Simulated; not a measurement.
# Direct or indirect: CsBr (Pm-3m)

```cif
data_structure
_symmetry_space_group_name_H-M 'Pm-3m'
_symmetry_Int_Tables_number 221
_cell_length_a 4.2860
_cell_length_b 4.2860
_cell_length_c 4.2860
_cell_angle_alpha 90.000
_cell_angle_beta 90.000
_cell_angle_gamma 90.000
_cell_volume 78.73
loop_
_atom_site_label
_atom_site_type_symbol
_atom_site_symmetry_multiplicity
_atom_site_Wyckoff_symbol
_atom_site_fract_x
_atom_site_fract_y
_atom_site_fract_z
_atom_site_occupancy
Cs1 Cs 1 a 0.00000 0.00000 0.00000 1
Br1 Br 1 b 0.50000 0.50000 0.50000 1
```

Method: PBE, independent particles, without spin-orbit coupling, line width 0.15 eV (Gaussian). The band structure gives a fundamental gap of 4.53 eV. The spectrum of vertical transitions near the edge:

| E (eV) | Im ε, E ∥ xyz |
| --- | --- |
| 4.08 | 0.00 |
| 4.20 | 0.00 |
| 4.32 | 0.00 |
| 4.44 | 0.03 |
| 4.56 | 0.13 |
| 4.68 | 0.26 |
| 4.80 | 0.37 |
| 4.92 | 0.52 |
| 5.04 | 0.70 |
| 5.16 | 0.85 |
| 5.28 | 0.97 |
| 5.40 | 1.12 |
| 5.52 | 1.41 |
| 5.64 | 1.82 |
| 5.76 | 2.26 |

Question: Is the gap direct or indirect, and about where do vertical transitions set in?

Answer: Direct: the band path has its least direct gap at the fundamental one, 4.53 eV, and the curves rise from there. Lines are broadened by 0.15 eV, which spreads the edge.

What the underlying runs cost (PBE, CsBr, 2 atoms, k-mesh 5×5×5, cutoff 420 eV), all on 4 threads of Arm Neoverse N1, shared host:

| run | dense mesh | wall time |
| --- | --- | --- |
| SCF and bands | – | 1.1 s |
| SCF and optical response | 8×8×8 | 11 s |

[Logs are printed without paths, hosts, clocks, repeated set-up lines and the standing remarks that a program may print on its own settings, such as how far it seeks lower states.]
